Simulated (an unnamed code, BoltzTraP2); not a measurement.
# Band extrema and thermoelectric coefficients of SrO

Wanted: the gap, valleys, effective masses and constant-relaxation-time transport of SrO.

Calculated with the unnamed code; DFT LDA, scalar-relativistic, plane waves, PAW.

## (1) The structure

The structure is hexagonal, space group P6_3/mmc (No. 194). The conventional cell has a = 3.553 Å, b = 3.553 Å, c = 6.217 Å, α = 90.00°, β = 90.00°, γ = 120.00°. Nearest to Sr lie 6 O at 2.57 Å. O has 6 Sr at 2.57 Å nearest. Farther neighbours and most contacts between anions are not listed.

As a file:

```cif
data_structure
_symmetry_space_group_name_H-M 'P6_3/mmc'
_symmetry_Int_Tables_number 194
_cell_length_a 3.5533
_cell_length_b 3.5533
_cell_length_c 6.2173
_cell_angle_alpha 90.000
_cell_angle_beta 90.000
_cell_angle_gamma 120.000
_cell_volume 67.98
loop_
_atom_site_label
_atom_site_type_symbol
_atom_site_symmetry_multiplicity
_atom_site_Wyckoff_symbol
_atom_site_fract_x
_atom_site_fract_y
_atom_site_fract_z
_atom_site_occupancy
Sr1 Sr 2 c 0.33333 0.66667 0.25000 1
O1 O 2 a 0.00000 0.00000 0.00000 1
```

## (2) A first look on a coarse mesh

A cheap first run: it tells metal from semiconductor and sets the mesh and the occupations of what follows.

The input, input.yaml:

```yaml
crystal:
  lattice:
    - [3.553288, 0.0, 0.0]
    - [-1.776644, 3.077238, 0.0]
    - [0.0, 0.0, 6.217304]
  atoms:
    - { symbol: Sr, position: [0.333333, 0.666667, 0.25] }
    - { symbol: Sr, position: [0.666667, 0.333333, 0.75] }
    - { symbol: O, position: [0.0, 0.0, 0.0] }
    - { symbol: O, position: [0.0, 0.0, 0.5] }
kpoints:
  mp_grid: { grid: [6, 6, 4] }
hamiltonian:
  xc: lda
scf:
  occupations: { method: gaussian, width: 0.1 }
output:
  forces: true
  stress: true
  eigenvalues: true
```

Command:

```bash
$ dft run input.yaml --threads 2 --pin off --max-ram 5120MiB --backend cpu --events-out ev --progress --plain --runs-dir out
```

Numbers of over 12 decimals in the logs are rounded to 6 here.

Log:

```text
Warning: the atoms were moved onto the symmetric positions of the space group found under crystal.symmetry.tolerance 1.0e-5 (fractional; no operation is sought that the atoms, as they stand in a round, miss by more than twice it, and no atom is moved by as much as it), and the run uses the moved positions. Before a round's move an operation carried an atom to 3.55e-6 Å from where it should land, the largest such dist [...]
Engine: dft, aarch64-unknown-linux-gnu
Pseudopotentials: kind: paw
Pseudopotential: Sr, paw, valence charge 10, recommended cutoff 420 eV (normal), Sr.paw
Pseudopotential: O, paw, valence charge 6, recommended cutoff 420 eV (normal), O.paw
Functional definition: SPW92
  exchange = slater_x
  correlation = pw_c
Crystal: 4 atoms, lattice volume = 67.982 Å³
Basis set: ecut = 420 eV, 1299 PW (Γ)
Bands: 20, of which v1, the nominal top of the filled ones, is band 16 counted from 1 (15 counted from 0)
Symmetry: 24 space group operations
Space group: P63/mmc (ITA 194), of the structure as read, at distance tolerance 4.1e-5 Å
k-points: 21 of 144
Non-local potential: Sr, projectors of the file, l = 0: 3, l = 1: 2, l = 2: 2
Non-local potential: O, projectors of the file, l = 0: 2, l = 1: 2, l = 2: 1
PAW form: soft (Blöchl's): semilocal exchange-correlation on the pseudo side does not see the compensation charge
PAW frozen core: Sr, regenerated for the run's functional, and the local potential with it (the file was generated under x = pbe(κ = 0.804, μ = 0.219515), c = pbe(β = 0.066725))
PAW frozen core: O, regenerated for the run's functional, and the local potential with it (the file was generated under x = pbe(κ = 0.804, μ = 0.219515), c = pbe(β = 0.066725))
PAW one-centre angular grid: Sr, 110 points (default); XC on 64 Gauss nodes
PAW one-centre angular grid: O, 110 points (default); XC on 64 Gauss nodes
Initial density: superposition of atomic densities (neutral atoms: chi_scale 0, normalization atom), corrected by the library's trained network
Initial wavefunctions: pseudopotential atomic-orbital guess
Functional: x = slater, c = lda
SCF iter   1: F=—  HF=-8005.307014 eV  |F-HF|=—  |Δ(HF+E_count)|=         —  Δρ=1.46e-2  dr2=1.46e-1  ethr=1.77e-3  ⟨swp⟩=8.8  Hψ=2760  notcnv=0
preconditioner: auto → Resta (q_TF=auto, 2.406 Å⁻¹)  ε∞=3.8  [insulator: Δε(μ)=2.634 eV  Ē_g=14.336 eV  σ=0.100 eV  W_gap=1.00  n_scr=22 (ndim 8)  ℏωp=23.8 eV  f_vac=0.005  D(μ)=0.00/eV (n_scr^D=0)  ε∞_Penn≈3.8]
SCF iter   2: F=—  HF=-8005.280177 eV  |F-HF|=—  |Δ(HF+E_count)|=   2.68e-2  Δρ=7.16e-3  dr2=1.89e-2  ethr=4.57e-4  ⟨swp⟩=2.1  Hψ=805  notcnv=0
SCF iter   3: F=—  HF=-8005.275742 eV  |F-HF|=—  |Δ(HF+E_count)|=   4.43e-3  Δρ=2.05e-3  dr2=1.59e-3  ethr=5.90e-5  ⟨swp⟩=2.0  Hψ=626  notcnv=0
SCF iter   4: F=—  HF=-8005.275288 eV  |F-HF|=—  |Δ(HF+E_count)|=   4.54e-4  Δρ=2.84e-4  dr2=3.64e-5  ethr=4.97e-6  ⟨swp⟩=1.6  Hψ=543  notcnv=0
SCF iter   5: F=—  HF=-8005.275292 eV  |F-HF|=—  |Δ(HF+E_count)|=   3.63e-6  Δρ=5.72e-5  dr2=2.21e-6  ethr=1.14e-7  ⟨swp⟩=2.0  Hψ=742  notcnv=0
SCF iter   6: F=-8005.275293 eV  HF=-8005.275293 eV  |F-HF|=7.27e-9  |Δ(HF+E_count)|=   7.61e-7  Δρ=1.02e-5  dr2=4.17e-8  ethr=3.13e-10  ⟨swp⟩=5.5  Hψ=2296  notcnv=0
SCF 1 converged in 6 iterations: F = -8005.275293 eV  dr2 = 4.17e-8
  greatest PAW one-centre occupation: 0.987 electrons in one spin orbital (limit 2), on the Sr atom at site 1 (counted from 0), in its partial waves of l = 0
SCF converged after 6 iterations
Free energy (F): -8005.275293 eV
Harris-Foulkes:  -8005.275293 eV  (|F-HF|=7.27e-9)
Internal energy: -8005.275293 eV  (E = F + TS)
E sigma→0 (E₀):  -8005.275293 eV
Fermi energy:    9.503877 eV
--- Per-component energies (eV) ---
  E_band       = -123.629998
  E_kinetic    = 841.880008
  E_local      = -1740.158185  (includes V_loc(G=0)·N_el)
  E_nonlocal   = 511.875443
  E_hartree    = 468.185395
  E_xc         = -491.457386
  E_vxc        = -514.391897  (∫ρ·V_xc dr)
  E_paw        = -5487.505457  (= ΣΔE_a)
  E_vpaw       = -159.214163  (= ΣTr[D̂ρ^β])
  E_aug_tail   = 0.004934  (compensation charges beyond the density's cutoff)
  E_ewald      = -2108.882160
  E_core_change = 0.782114  (= ΣΔE_core)
  E_smearing   = -0.000000  (= −TS)
  E_closure    = 0.000000  (closes the sum)
  Σ components = -8005.275293   (vs F -8005.275293, Δ=0.00e0)
--- Forces (eV/Å), atoms counted from 1 ---
  atom   1  Sr     0.00000000    -0.00000000     0.00000000
  atom   2  Sr     0.00000000     0.00000000     0.00000000
  atom   3  O      0.00000000    -0.00000000    -0.00000000
  atom   4  O      0.00000000     0.00000000     0.00000000
  max |Σ_I F_I| component: 5.26e-31 eV/Å
--- Stress (GPa, compression-positive) ---
       -5.315406       0.000000       0.000000
        0.000000      -5.315406       0.000000
        0.000000       0.000000      -6.251113
  P = ⅓ Tr σ = -5.6273 GPa (-56.273 kbar)
--- Band table (eV; the first three rows and the last of 21) ---
  k-point 0: bands = [... 12 lower, 7.0444, 7.2851, 7.2851, 8.0697, 10.9380, 12.9370, 13.1156, 14.2106]
  k-point 1: bands = [... 12 lower, 7.0659, 7.2349, 7.2349, 7.4596, 11.5208, 12.9343, 13.3573, 14.4950]
  k-point 2: bands = [... 12 lower, 7.1361, 7.1361, 7.1361, 7.1361, 12.5615, 12.5615, 13.9378, 13.9378]
  k-point 20: bands = [... 12 lower, 6.9425, 6.9425, 7.3859, 7.3859, 12.9561, 12.9561, 14.7283, 14.7283]
```

Wall time 0.88 s (2 threads of Arm Neoverse V2, shared host); peak memory 0.29 GiB.

In the SCF lines HF is the Harris–Foulkes energy and dr2 the Hartree energy of the density residual, in eV; the loop may stop once dr2 is under the threshold and the program's other checks hold. Hψ counts applications of the Hamiltonian.

A gap read on the k-mesh alone can miss the band edges.

Numbers from this step:

```yaml
free_energy: -8005.2753 eV
pressure: -5.627 GPa
energy_per_atom: -2001.3188 eV
volume_per_atom: 17.00 Å³
vbm_k: 0, 0, 0
cbm_k: 0, 0, 0
gap_on_the_ground_state_mesh: 2.868 eV
direct_gap_on_the_ground_state_mesh: 2.868 eV
```

The cell starts stretched (-5.6 GPa), and the mesh shows a gap of 2.87 eV.

## (3) Relaxation

Gaps and masses hang on the geometry, which is therefore relaxed at this level first.

input.yaml, the sections that differ from step 2:

```yaml
kpoints:
  mp_grid: { grid: [9, 9, 4] }
scf:
  occupations: { method: gaussian, width: 0.02 }
output:
  forces: true
  stress: true
  eigenvalues: true
  write_density: true
  write_potential: true
  elf: true
  volumetric_format: npy
relax:
  adjacent_minimum: "off"
  f_tol: 0.005
  max_steps: 80
  cell: { stress_tol: 0.05 }
# crystal, hamiltonian: as in step 2
```

Log:

```text
[...]
Crystal: 4 atoms, lattice volume = 67.982 Å³
Basis set: ecut = 420 eV, 1299 PW (Γ)
Bands: 20, of which v1, the nominal top of the filled ones, is band 16 counted from 1 (15 counted from 0)
Symmetry: 24 space group operations
[...]
k-points: 36 of 324
[...]
SCF iter   1: F=—  HF=-8005.307129 eV  |F-HF|=—  |Δ(HF+E_count)|=         —  Δρ=1.45e-2  dr2=1.44e-1  ethr=1.77e-3  ⟨swp⟩=9.2  Hψ=4722  notcnv=0
[...]
SCF iter   6: F=-8005.275344 eV  HF=-8005.275344 eV  |F-HF|=1.32e-8  |Δ(HF+E_count)|=   8.05e-7  Δρ=1.22e-5  dr2=6.84e-8  ethr=3.13e-10  ⟨swp⟩=9.2  Hψ=5786  notcnv=0
SCF 1 converged in 6 iterations: F = -8005.275344 eV  dr2 = 6.84e-8
[...]
relax step   1: F+E_penalty+E_count = -8005.27534403 eV  Δ(F+E_penalty+E_count) = +0.000e0 eV  max|allowed force component| = 4.626e-17 eV/Å  Δτ_max = 0.0000 Å  P = -5.626 GPa  Ω = 67.982 Å³  (6 SCF iters, dr2 threshold 1.00e-7 eV, accepted)
Crystal: 4 atoms, lattice volume = 59.643 Å³
Basis set: ecut = 420 eV, 1159 PW (Γ)
[...]
iter 1 solved again at ethr=5.92e-5 eV; its pass at ethr=3.10e-3 eV (dr2=1.89e-2 eV) is discarded
[...]
SCF iter   6: F=-8005.271811 eV  HF=-8005.271811 eV  |F-HF|=2.81e-9  |Δ(HF+E_count)|=   2.01e-8  Δρ=6.24e-6  dr2=2.27e-8  ethr=8.67e-10  ⟨swp⟩=7.3  Hψ=5272  notcnv=0
SCF 2 converged in 6 iterations: F = -8005.271811 eV  dr2 = 2.27e-8
relax step   2: F+E_penalty+E_count = -8005.27181059 eV  Δ(F+E_penalty+E_count) = +3.533e-3 eV  max|allowed force component| = 9.252e-17 eV/Å  Δτ_max = 0.0000 Å  P = +8.299 GPa  Ω = 59.643 Å³  energy of the carried Pulay correction = +2.789e-2 eV  (6 SCF iters, dr2 threshold 4.00e-7 eV, rejected (line search))
Crystal: 4 atoms, lattice volume = 64.232 Å³
Basis set: ecut = 420 eV, 1287 PW (Γ)
[...]
SCF iter   9: F=-8005.360246 eV  HF=-8005.360246 eV  |F-HF|=0.00e0  |Δ(HF+E_count)|=  1.27e-11  Δρ=5.76e-8  dr2=9.74e-13  ethr=1.00e-12  ⟨swp⟩=6.9  Hψ=3569  notcnv=0
SCF 3 converged in 9 iterations: F = -8005.360246 eV  dr2 = 9.74e-13
relax step   3: F+E_penalty+E_count = -8005.36024585 eV  Δ(F+E_penalty+E_count) = -8.490e-2 eV  max|allowed force component| = 1.966e-17 eV/Å  Δτ_max = 0.0000 Å  P = -0.609 GPa  Ω = 64.232 Å³  energy of the carried Pulay correction = +1.206e-2 eV  (9 SCF iters, accepted)
[...]
relax step   4: F+E_penalty+E_count = -8005.35448233 eV  Δ(F+E_penalty+E_count) = +5.764e-3 eV  max|allowed force component| = 6.476e-17 eV/Å  Δτ_max = 0.0000 Å  P = +0.455 GPa  Ω = 63.757 Å³  energy of the carried Pulay correction = +1.376e-2 eV  (5 SCF iters, dr2 threshold 4.00e-7 eV, rejected (line search))
[...]
relax step   5: F+E_penalty+E_count = -8005.36376297 eV  Δ(F+E_penalty+E_count) = -3.517e-3 eV  max|allowed force component| = 4.973e-17 eV/Å  Δτ_max = 0.0000 Å  P = -0.010 GPa  Ω = 63.913 Å³  energy of the carried Pulay correction = +1.315e-2 eV  (7 SCF iters, accepted)
[...]
relax step   6: F+E_penalty+E_count = -8005.36378115 eV  Δ(F+E_penalty+E_count) = -1.818e-5 eV  max|allowed force component| = 4.048e-17 eV/Å  Δτ_max = 0.0000 Å  P = +0.000 GPa  Ω = 63.909 Å³  energy of the carried Pulay correction = +1.317e-2 eV  (4 SCF iters, dr2 threshold 8.35e-9 eV, accepted)
[...]
relax step   7: F+E_penalty+E_count = -8005.35397334 eV  Δ(F+E_penalty+E_count) = +9.808e-3 eV  max|allowed force component| = 7.633e-17 eV/Å  Δτ_max = 0.0000 Å  P = -0.256 GPa  Ω = 63.909 Å³  stress off target by 2.63e-1 GPa  SCF on the basis re-selected at this cell (its energy is not comparable with the rows above)  (6 SCF iters)
[...]
relax step   8: F+E_penalty+E_count = -8005.35461103 eV  Δ(F+E_penalty+E_count) = -6.377e-4 eV  max|allowed force component| = 3.816e-17 eV/Å  Δτ_max = 0.0000 Å  P = -0.008 GPa  Ω = 63.754 Å³  energy of the carried Pulay correction = +5.104e-4 eV  (4 SCF iters, dr2 threshold 1.73e-7 eV, accepted)
[...]
SCF iter   1: F=—  HF=-8005.354066 eV  |F-HF|=—  |Δ(HF+E_count)|=         —  Δρ=2.66e-5  dr2=9.53e-8  ethr=1.23e-6  ⟨swp⟩=3.2  Hψ=6694  notcnv=0
eigensolver tolerance schedule: the retry pair's looser diagonalisation over-reported the residual by 4135.03 of it (diagonalisation noise at an unbounded share of the residual, at the tolerance the schedule requests for it); recorded, not acted on — ethr = c·dr2/N_el stays at c = 1.0e-1
[...]
SCF iter   2: F=—  HF=-8005.354065 eV  |F-HF|=—  |Δ(HF+E_count)|=   4.13e-7  Δρ=1.33e-5  dr2=6.64e-8  ethr=2.98e-10  ⟨swp⟩=3.7  Hψ=1811  notcnv=0
[...]
SCF iter   6: F=-8005.354065 eV  HF=-8005.354065 eV  |F-HF|=6.37e-12  |Δ(HF+E_count)|=  6.37e-12  Δρ=1.09e-7  dr2=6.12e-12  ethr=1.00e-12  ⟨swp⟩=7.3  Hψ=3728  notcnv=0
SCF 9 converged in 6 iterations: F = -8005.354065 eV  dr2 = 6.12e-12
relax step   9: F+E_penalty+E_count = -8005.35406533 eV  Δ(F+E_penalty+E_count) = +5.457e-4 eV  max|allowed force component| = 1.503e-17 eV/Å  Δτ_max = 0.0000 Å  P = -0.015 GPa  Ω = 63.754 Å³  stress off target by 1.59e-2 GPa  SCF on the basis re-selected at this cell (its energy is not comparable with the rows above)  (6 SCF iters)
[...]
SCF converged after 6 iterations
Free energy (F): -8005.354065 eV
[...]
Internal energy: -8005.354065 eV  (E = F + TS)
E sigma→0 (E₀):  -8005.354065 eV
Fermi energy:    10.326925 eV
[...]
--- Stress (GPa, compression-positive) ---
       -0.015889       0.000000      -0.000000
       -0.000000      -0.015889      -0.000000
       -0.000000      -0.000000      -0.014171
  P = ⅓ Tr σ = -0.0153 GPa (-0.153 kbar)
--- Band table (eV; the first three rows and the last of 36) ---
  k-point 0: bands = [... 12 lower, 7.7098, 7.9525, 7.9525, 8.8420, 12.0798, 13.8590, 13.9375, 15.1198]
  k-point 1: bands = [... 12 lower, 7.7299, 7.9005, 7.9005, 8.2088, 12.6617, 13.8843, 14.2218, 15.4319]
  k-point 2: bands = [... 12 lower, 7.7985, 7.7985, 7.7985, 7.7985, 13.6417, 13.6417, 14.9615, 14.9615]
  k-point 35: bands = [... 12 lower, 7.6392, 7.6392, 8.2087, 8.2087, 13.9056, 13.9056, 15.7107, 15.7107]
--- Relaxed structure (7 steps of the walk, 5 accepted, 2 SCFs on fresh bases) ---
  F+E_penalty+E_count = -8005.35406533 eV   max|allowed force component| = 1.503e-17 eV/Å   (the final SCF, on the basis selected at the relaxed cell)
  cell:  # Å, volume = 63.7539 Å³
    - [3.477851, 0, 0.0]
    - [-1.738925, 3.011907, 0.0]
    - [0.0, 0.0, 6.086317]
  atoms:
    - { symbol: Sr, position: [0.333333, 0.666667, 0.250000] }
    - { symbol: Sr, position: [0.666667, 0.333333, 0.750000] }
    - { symbol: O, position: [0, 0, 0.0] }
    - { symbol: O, position: [0, 0, 0.500000] }
```

Wall time 14 s (2 threads); peak memory 0.34 GiB.

Relaxation path:

| step | energy less that of the first step (eV) | largest force component (eV/Å) | pressure (GPa) | volume (Å³) |
| --- | --- | --- | --- | --- |
| 1 | 0.0000 | 0.0000 | -5.63 | 67.98 |
| 2 | 0.0035 | 0.0000 | 8.30 | 59.64 |
| 3 | -0.0849 | 0.0000 | -0.61 | 64.23 |
| 4 | -0.0791 | 0.0000 | 0.45 | 63.76 |
| 5 | -0.0884 | 0.0000 | -0.01 | 63.91 |
| 6 | -0.0884 | 0.0000 | 0.00 | 63.91 |
| 7* | -0.0786 | 0.0000 | -0.26 | 63.91 |
| 8 | -0.0793 | 0.0000 | -0.01 | 63.75 |
| 9* | -0.0787 | 0.0000 | -0.02 | 63.75 |

Relaxation steps marked * repeat the geometry before them on a plane-wave basis chosen anew for their cell, so energy and pressure can jump there. Relaxation steps 2, 4 were tried and not accepted.

The run keeps the 24 symmetry operations that it works with, so distortions that break them were not tested.

| conventional cell, symmetrised | before | after | change |
| --- | --- | --- | --- |
| a (Å) | 3.553 | 3.478 | -2.1 % |
| b (Å) | 3.553 | 3.478 | -2.1 % |
| c (Å) | 6.217 | 6.086 | -2.1 % |
| volume (Å³/atom) | 17.00 | 15.94 | -6.2 % |

Final coordinates:

```cif
data_structure
_symmetry_space_group_name_H-M 'P 1'
_symmetry_Int_Tables_number 1
_cell_length_a 3.4779
_cell_length_b 3.4779
_cell_length_c 6.0863
_cell_angle_alpha 90.000
_cell_angle_beta 90.000
_cell_angle_gamma 120.000
_cell_volume 63.75
loop_
_atom_site_label
_atom_site_type_symbol
_atom_site_fract_x
_atom_site_fract_y
_atom_site_fract_z
_atom_site_occupancy
Sr1 Sr 0.33333 0.66667 0.25000 1
Sr2 Sr 0.66667 0.33333 0.75000 1
O3 O 0.00000 0.00000 0.00000 1
O4 O 0.00000 0.00000 0.50000 1
```

This step gave:

| Property | Result |
| --- | --- |
| free energy | -8005.3541 eV |
| pressure | -0.01532 GPa |
| energy per atom | -2001.3385 eV |
| volume per atom | 15.94 Å³ |
| CBM k | 0, 0.4444, 0 |
| gap on the ground-state mesh | 2.970 eV |
| direct gap on the ground-state mesh | 3.222 eV |

Electrostatic potential energy in the ac plane at fractional y = 1.000, with atoms of O within 0.2 Å of it. With pseudopotentials it is smooth inside the atoms' cores, unlike the true potential.

Ten even steps from '0' (-32 eV) to '9' (13 eV), each cell a mean:
```
00499999999830
23799999999963
78999988899998
99998877889999
99998777778999
99998776778999
99998777778999
99998877789999
89999888899999
35899999999974
01499999999830
00389999999720
00399999999830
23799999999963
78999988899998
99998877889999
99998777788999
99998776778999
99998777778999
99998877789999
89999888889999
34799999999974
01499999999830
00389999999720
```
Columns run along a (3.5 Å; values clipped at the 3rd and 97th percentile), rows up along c (6.1 Å). Atoms in or near the plane, at fractional coordinates: O at (0.00, 0.00), O at (0.00, 0.50).

ELF in the ac plane at fractional y = 1.000, with atoms of O within 0.2 Å of it. It is the smooth field of the valence electrons, not physical close to the nuclei.

Ten even steps from '_' (0.04) to '@' (0.82), each cell a mean:
```
**%%@@@@**::______::##@@@@##
@@@@@@##--..______..==%%@@@@
@@@@%%==..__......__::++%%@@
##**==..__::==++--..__::==**
::..____..==##%%##--____..::
________..++%%@@%%++..______
....____..++%%@@##==..____..
**++--..__::++**==..__..==++
@@@@##--..__..::..__..==##@@
@@@@@@##--__________==%%@@@@
**%%@@@@++::______::**@@@@%%
--**@@@@**::______--##@@@@**
++%%@@@@**::______--##@@@@##
@@@@@@%%--..______..==%%@@@@
@@@@%%==..__......__..++%%@@
##**==..__::==++--..__::==**
::::..__..==##%%##--____..::
________::++%%@@%%++..______
....____..==##%%##==..____..
**++--..__::++**==::__..--++
@@@@##--..__..::..__..==##@@
@@@@@@##--________..==%%@@@@
**%%@@@@++::______::**@@@@%%
--**@@@@**--______--##@@@@**
```
Columns run along a (3.5 Å), rows up along c (6.1 Å). Atoms in or near the plane, at fractional coordinates: O at (0.00, 0.00), O at (0.00, 0.50).

Valence density in the ac plane at fractional y = 1.000, with atoms of O within 0.2 Å of it. It is the smooth field of the valence electrons, not physical close to the nuclei.

Ten even steps from '_' (0.1 e/Å³) to '@' (7.3 e/Å³), each cell a mean:
```
%%**--..______________..--##
==--..__________________..--
....______________________..
____________________________
____________________________
____________________________
____________________________
____________________________
..__________________________
--::..__________________..::
##++::________________..--**
@@##--..______________..==%%
%%**--..______________..--##
==--..__________________..--
....______________________..
____________________________
____________________________
____________________________
____________________________
____________________________
..__________________________
--::..__________________..--
##++::________________..--**
@@##--..______________..==%%
```
Columns run along a (3.5 Å), rows up along c (6.1 Å). Atoms in or near the plane, at fractional coordinates: O at (0.00, 0.00), O at (0.00, 0.50).

## (4) Tighter thresholds

The runs that follow take small differences, which need a base closer to rest than an ordinary relaxation gives.

The input, input.yaml:

```yaml
crystal:
  lattice:
    - [3.4778505174, 0.0, 0.0]
    - [-1.7389252587, 3.0119068987, 0.0]
    - [0.0, 0.0, 6.0863165411]
  atoms:
    - { symbol: Sr, position: [0.3333333333, 0.6666666667, 0.25] }
    - { symbol: Sr, position: [0.6666666667, 0.3333333333, 0.75] }
    - { symbol: O, position: [0.0, 0.0, 0.0] }
    - { symbol: O, position: [0.0, 0.0, 0.5] }
kpoints:
  mp_grid: { grid: [9, 9, 4] }
hamiltonian:
  xc: lda
scf:
  occupations: { method: fixed }
output:
  forces: true
  stress: true
  eigenvalues: true
relax:
  adjacent_minimum: "off"
  f_tol: 0.001
  max_steps: 60
  cell: { stress_tol: 0.01 }
```

Log:

```text
[...]
Crystal: 4 atoms, lattice volume = 63.754 Å³
Basis set: ecut = 420 eV, 1275 PW (Γ)
Bands: 20, of which v1, the nominal top of the filled ones, is band 16 counted from 1 (15 counted from 0)
Symmetry: 24 space group operations
[...]
k-points: 36 of 324
[...]
--- Relaxed structure (3 steps of the walk, 3 accepted, 1 SCFs on fresh bases) ---
[...]
cell:  # Å, volume = 63.7443 Å³
    - [3.477675, 0.0, 0.0]
    - [-1.738838, 3.011755, 0.0]
    - [0.0, 0.0, 6.086011]
  atoms:
    - { symbol: Sr, position: [0.333333, 0.666667, 0.250000] }
    - { symbol: Sr, position: [0.666667, 0.333333, 0.750000] }
    - { symbol: O, position: [0, 0, 0.0] }
    - { symbol: O, position: [0, 0, 0.500000] }
[key lines of the parts left out:]
SCF converged after 5 iterations
Free energy (F): -8005.354074 eV
Fermi energy:    8.843914 eV
P = ⅓ Tr σ = -0.0000 GPa (-0.000 kbar)
```

It took 5.1 s on 2 threads; peak memory 0.33 GiB.

Little changed from the start: no atom moved by 0.005 Å and no cell edge by 0.1 %.

Numbers from this step:

| Quantity | Value |
| --- | --- |
| pressure | -4.79e-5 GPa |

(Part 1 of 3 ends here.)

[Launcher and loader lines and one remark on files are left out of these logs.]

[Logs are printed without paths, hosts, clocks, repeated set-up lines and the standing remarks that a program may print on its own settings, such as how far it seeks lower states.]

[Hosts, paths, dates, database ids (printed as entryN), source tags and the programs' standing remarks are cut or masked in the printed files.]
